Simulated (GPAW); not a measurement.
**HfS2: optical spectrum from first principles**

Wanted: where HfS2 starts to absorb, how strongly, and its refractive index.

Method: DFT, LDA, plane-wave PAW (GPAW data sets), scalar-relativistic, RPA, optical limit, in GPAW 26.7.0.

Report form: the programs' logs are mostly left out.

## Step 1: Starting point

The structure is trigonal, space group P-3m1 (No. 164). Conventional cell: a = 3.640 Å, b = 3.640 Å, c = 6.056 Å, α = 90.00°, β = 90.00°, γ = 120.00°. Nearest to Hf lie 6 S at 2.54 Å. Nearest to S lie 3 Hf at 2.54 Å. Farther neighbours and most contacts between anions are not listed.

## Step 2: Ground state

First the ground state: is it a metal or has it a gap?

This step: DFT, LDA, plane-wave PAW (GPAW data sets), scalar-relativistic, ground state (GPAW 26.7.0).

Contents of gs.py:

```python
from ase import Atoms
from ase.dft.bandgap import bandgap
from gpaw import GPAW, PW, FermiDirac

atoms = Atoms(['Hf', 'S', 'S'],
              cell=[[3.639664179986, 0.000000000000, 0.000000000000],
                    [-1.819832089993, 3.152041641112, 0.000000000000],
                    [0.000000000000, 0.000000000000, 6.055562470000]],
              scaled_positions=[[0.000000000000, 0.000000000000, 0.000000000000],
                                [0.333333333333, 0.666666666667, 0.236047950000],
                                [0.666666666667, 0.333333333333, 0.763952050000]],
              pbc=[True, True, True])
atoms.calc = GPAW(mode=PW(400), xc='LDA', kpts={'size': (9, 9, 4), 'gamma': True},
                  occupations=FermiDirac(0.05), maxiter=150, txt='gs.txt')
print('energy (eV)', atoms.get_potential_energy())
print('Fermi level (eV)', atoms.calc.get_fermi_level())
print('valence electrons', atoms.calc.get_number_of_electrons())
print('gap (eV)', bandgap(atoms.calc, output=None)[0])
print('direct gap (eV)', bandgap(atoms.calc, direct=True, output=None)[0])
atoms.calc.write('gs.gpw')
```

On the command line:

```bash
$ OMP_NUM_THREADS=1 python gs.py
```

Elapsed: 20 s, on 1 thread of Arm Neoverse V1, shared host; peak memory 0.16 GiB.

Read-outs, printed or worked out from the files:

```
energy                 : -22.38 eV
Fermi energy           : 5.117 eV
gap on the k-mesh      : 1.058 eV
direct gap on the mesh : 1.835 eV
electrons              : 24
```

There is a gap, 1.06 eV on this mesh (points off the mesh can give less), so no carriers' term is needed.

## Step 3: Bands for the response

At the fixed density, many empty bands are solved on the mesh of the response, since the spectrum sums over them.

This step: DFT, LDA, plane-wave PAW (GPAW data sets), scalar-relativistic, bands at fixed density (GPAW 26.7.0).

Contents of nscf.py:

```python
from ase.dft.bandgap import bandgap
from gpaw import GPAW, FermiDirac

calc = GPAW('gs.gpw').fixed_density(kpts={'size': (12, 12, 8), 'gamma': True}, nbands=52, convergence={'bands': 46},
                                    occupations=FermiDirac(0.001), txt='nscf.txt')
print('gap (eV)', bandgap(calc, output=None)[0])
print('direct gap (eV)', bandgap(calc, direct=True, output=None)[0])
print('top band over the Fermi level (eV)', min(calc.get_eigenvalues(kpt=k)[45] for k in range(len(calc.get_ibz_k_points()))) - calc.get_fermi_level())
calc.write('full.gpw', mode='all')
```

On the command line:

```bash
$ OMP_NUM_THREADS=1 python nscf.py
```

Run time: 3.4 min. Hardware: 1 thread; peak memory 0.32 GiB.

Read-outs, printed or worked out from the files:

```
gap on the k-mesh      : 1.040 eV
direct gap on the mesh : 1.784 eV
```

## Step 4: Dielectric function, RPA

Transitions between filled and empty bands, summed over the zone, give the optical response, so mesh, band count and broadening shape it.

The induced potential is part of this response.

This step: DFT, LDA, plane-wave PAW (GPAW data sets), scalar-relativistic, RPA, optical limit (GPAW 26.7.0).

Contents of df.py:

```python
from gpaw.response.df import DielectricFunction

df = DielectricFunction('full.gpw', frequencies={'type': 'nonlinear', 'domega0': 0.03, 'omega2': 8},
                        ecut=80,
                        eta=0.1,
                        nbands=46,
                        txt='df.txt')
for direction in ['x', 'z']:
    df.get_dielectric_function(xc='RPA', direction=direction, filename=f'df_{direction}.csv')
```

On the command line:

```bash
$ OMP_NUM_THREADS=1 python df.py
```

Run time: 36 s. Hardware: 1 thread; peak memory 0.53 GiB.

This step gave:

```
electronic dielectric constant ε∞, mean over x, y and z (by symmetry where fewer were run) : 7.680
main peak of Im epsilon, first axis                                                        : 2.448 eV
```

Some rows of df_x.csv (energy; Re and Im without local fields; Re and Im with them):

```text
0.000000, 10.456169, -0.000000, 9.369674, -0.000000
0.555532, 10.771832, 0.120681, 9.637629, 0.102248
1.143969, 12.085384, 0.375048, 10.743453, 0.313406
1.768324, 17.270591, 2.763362, 14.993061, 2.188879
2.431988, 8.082389, 20.485247, 9.448027, 17.510727
3.138794, -1.906145, 9.512899, -1.008514, 10.538201
3.893091, 4.058490, 3.561980, 3.444725, 3.371593
4.699832, 5.575321, 4.674175, 4.576403, 3.995225
5.564682, 3.819063, 8.937402, 3.877668, 7.288031
6.494155, -0.047184, 7.865801, 0.773486, 7.244387
7.495775, -1.226482, 5.005668, -1.098050, 5.033243
8.578281, -1.230975, 4.154991, -1.135447, 4.033638
9.751884, -1.051955, 3.531223, -1.063256, 3.249409
11.028587, -0.872158, 1.778198, -1.065834, 1.387898
12.422601, -0.420617, 2.004032, -0.110801, 1.295503
13.950874, -0.784051, 1.628527, -0.111439, 1.359027
15.633783, -0.715096, 0.830057, -0.215085, 1.009164
17.496047, -0.334728, 0.342066, -0.008466, 0.714647
19.567954, 0.089107, 0.199233, 0.143775, 0.459371
```

The Im ε has structure finer than the step of the table below, so its rows give means over 1 eV, whole bins alone (the curve runs from 0 to 19.9 eV). Peaks (eV: height): E ∥ x 2.4: 17.5, 6.1: 8.12; E ∥ z 2.2: 1.97, 3.0: 2.04, 9.8: 5.78.

Values under the direct gap are tails of Lorentzian lines. Im ε against photon energy; means over each step:

```csv
photon energy (eV),E ∥ x,E ∥ z
1,0.286,0.0574
2,7.48,1.13
3,9.30,1.43
4,3.34,1.24
5,5.26,1.63
6,7.42,2.02
7,6.45,2.48
8,4.46,3.95
9,3.49,4.27
10,2.92,4.81
11,1.56,3.58
12,1.23,1.93
13,1.35,1.62
14,1.31,1.94
15,1.20,1.68
16,0.973,1.31
17,0.734,1.15
18,0.637,0.913
19,0.487,0.733
```

Re ε against photon energy:

```csv
photon energy (eV),E ∥ x,E ∥ z
0,9.37,4.30
1,10.4,4.49
2,16.4,5.28
3,2.75,4.09
4,3.62,3.50
5,5.61,4.47
6,3.59,3.73
7,-0.595,4.29
8,-0.347,3.77
9,-0.933,2.68
10,-1.33,0.257
11,-1.12,-0.388
12,-0.262,-0.409
13,0.0652,0.255
14,-0.112,0.219
15,-0.0190,0.149
16,-0.166,-0.156
17,-0.0449,0.0419
18,0.0376,-0.0208
19,0.151,-0.0405
```

Values under the direct gap are tails of Lorentzian lines. Table of Im ε, E ∥ x by photon energy; read off at these points:

```csv
photon energy (eV),without local fields,with local fields
0.0,0,0
1.0,0.285,0.239
2.0,7.08,5.53
2.4,20.1,16.7
3.0,11.6,11.3
4.0,3.44,3.25
5.0,6.08,4.92
6.0,9.45,7.82
6.1,9.52,8.10
7.0,6.79,6.80
8.0,4.81,4.59
9.0,3.56,3.38
10.0,3.37,3.11
11.0,1.79,1.42
12.0,1.90,1.17
13.0,2.06,1.32
14.0,1.61,1.34
15.0,1.27,1.19
16.0,0.742,0.978
17.0,0.469,0.706
18.0,0.287,0.641
19.0,0.254,0.479
```

The refractive index n and extinction k by photon energy:

```csv
photon energy (eV),"n, E ∥ x","k, E ∥ x","n, E ∥ z","k, E ∥ z"
0,3.06,0,2.07,0
1,3.22,0.0372,2.12,0.0110
2,4.10,0.674,2.31,0.266
3,2.68,2.11,2.08,0.487
4,2.06,0.788,1.90,0.348
5,2.56,0.961,2.14,0.362
6,2.47,1.58,2.00,0.537
7,1.77,1.93,2.13,0.513
8,1.46,1.57,2.13,0.888
9,1.14,1.49,1.96,1.07
10,1.01,1.53,1.58,1.49
11,0.587,1.21,1.28,1.43
12,0.686,0.856,0.830,1.05
13,0.833,0.792,0.979,0.839
14,0.785,0.854,1.05,0.939
15,0.764,0.776,0.950,0.867
16,0.642,0.761,0.746,0.843
17,0.575,0.613,0.771,0.743
18,0.583,0.550,0.669,0.685
19,0.571,0.419,0.594,0.627
```

Values under the direct gap are tails of Lorentzian lines. Table of loss function −Im 1/ε at q → 0 by energy loss; read off at these points:

```csv
energy loss (eV),E ∥ x,E ∥ z
0.00,0,0
0.50,9.8e-4,9.4e-4
1.00,0.00223,0.00232
1.50,0.00463,0.00638
2.00,0.0185,0.0418
2.50,0.0549,0.0671
3.00,0.0835,0.0975
3.50,0.295,0.0573
4.00,0.137,0.0947
4.50,0.105,0.0591
5.00,0.0883,0.0694
5.50,0.102,0.0975
6.00,0.106,0.116
6.50,0.137,0.0926
7.00,0.146,0.0945
7.50,0.190,0.108
8.00,0.217,0.133
8.50,0.226,0.159
9.00,0.275,0.169
9.50,0.282,0.153
10.00,0.272,0.212
10.50,0.318,0.235
11.00,0.437,0.270
11.50,0.685,0.340
12.00,0.811,0.544
12.50,0.785,0.602
13.00,0.756,0.594
13.50,0.727,0.526
14.00,0.741,0.502
14.50,0.846,0.557
15.00,0.843,0.602
15.50,0.842,0.592
16.00,0.994,0.783
16.50,1.12,0.888
17.00,1.41,0.872
17.50,1.40,0.896
18.00,1.55,1.09
18.50,1.90,1.26
18.74,2.04,1.27
19.00,1.90,1.34
19.50,1.93,1.66
```

At chosen wavelengths:

```csv
wavelength (nm),n x,k x,R (%) x,1/α x,n z,k z,R (%) z,1/α z
1064,3.29,0.050,28.5,1.7 µm,2.14,0.015,13.2,5.6 µm
800,3.57,0.116,31.7,549 nm,2.23,0.041,14.5,1.5 µm
633,4.04,0.632,37.4,80 nm,2.31,0.242,16.1,208 nm
532,4.07,1.753,43.4,24 nm,2.06,0.440,13.8,96 nm
365,1.34,1.442,29.0,20 nm,1.93,0.241,10.6,121 nm
308,2.07,0.775,17.4,32 nm,1.90,0.331,10.8,74 nm
193,2.08,1.822,35.0,8.4 nm,2.05,0.456,13.7,34 nm
```

Below the direct gap, k and the depth come from the tails of the Lorentzian lines, not from transitions.

Rows near the edge hang on the gap, which this functional as a rule makes too small, and phonon-assisted absorption is left out.

## Step 5: Summary of results

| Quantity | Value |
| --- | --- |
| electronic dielectric constant ε∞, mean over x, y and z (by symmetry where fewer were run) (RPA) | 7.68 |
| main peak of Im epsilon, first axis | 2.45 eV |

**Reading.** At this level (LDA, RPA) HfS2 has a mean ε∞ = 7.68 and n = 3.16 at 1550 nm (E ∥ x), and Im ε peaks at 2.4 eV (E ∥ x). On the mesh the gap is 1.04 eV and the least direct gap 1.78 eV, so on this mesh the band edges lie at different points. Local fields change the static value along x from 10.46 to 9.37 (-10 %). Distinct maxima of Im ε, read by a parabola through the highest points, lie at 2.45 eV (18), 3.05 eV (12), 5.56 eV (7.3) and 6.14 eV (8.1) for E ∥ x. The static values by axis are 9.37 (x), 4.30 (z). Excitons and phonon-assisted transitions are missing; LDA gaps are as a rule too small, which pulls the onset down and ε∞ up. Spin-orbit coupling is left out although heavy atoms are present. The sum runs over mesh points, so small or evenly spaced maxima can still be ripples of the mesh. In this version of GPAW the matrix elements of the optical limit are incomplete, which can lower ε − 1 by up to a tenth where first-row anions or d states rule, and shift it by more in d metals.

[Machine, clock and banner lines and Python warnings are left out of the logs.]

[Logs are printed without paths, hosts, clocks, repeated set-up lines and the standing remarks that a program may print on its own settings, such as how far it seeks lower states.]

[Hosts, paths, dates, database ids (printed as entryN), source tags and the programs' standing remarks are cut or masked in the printed files.]
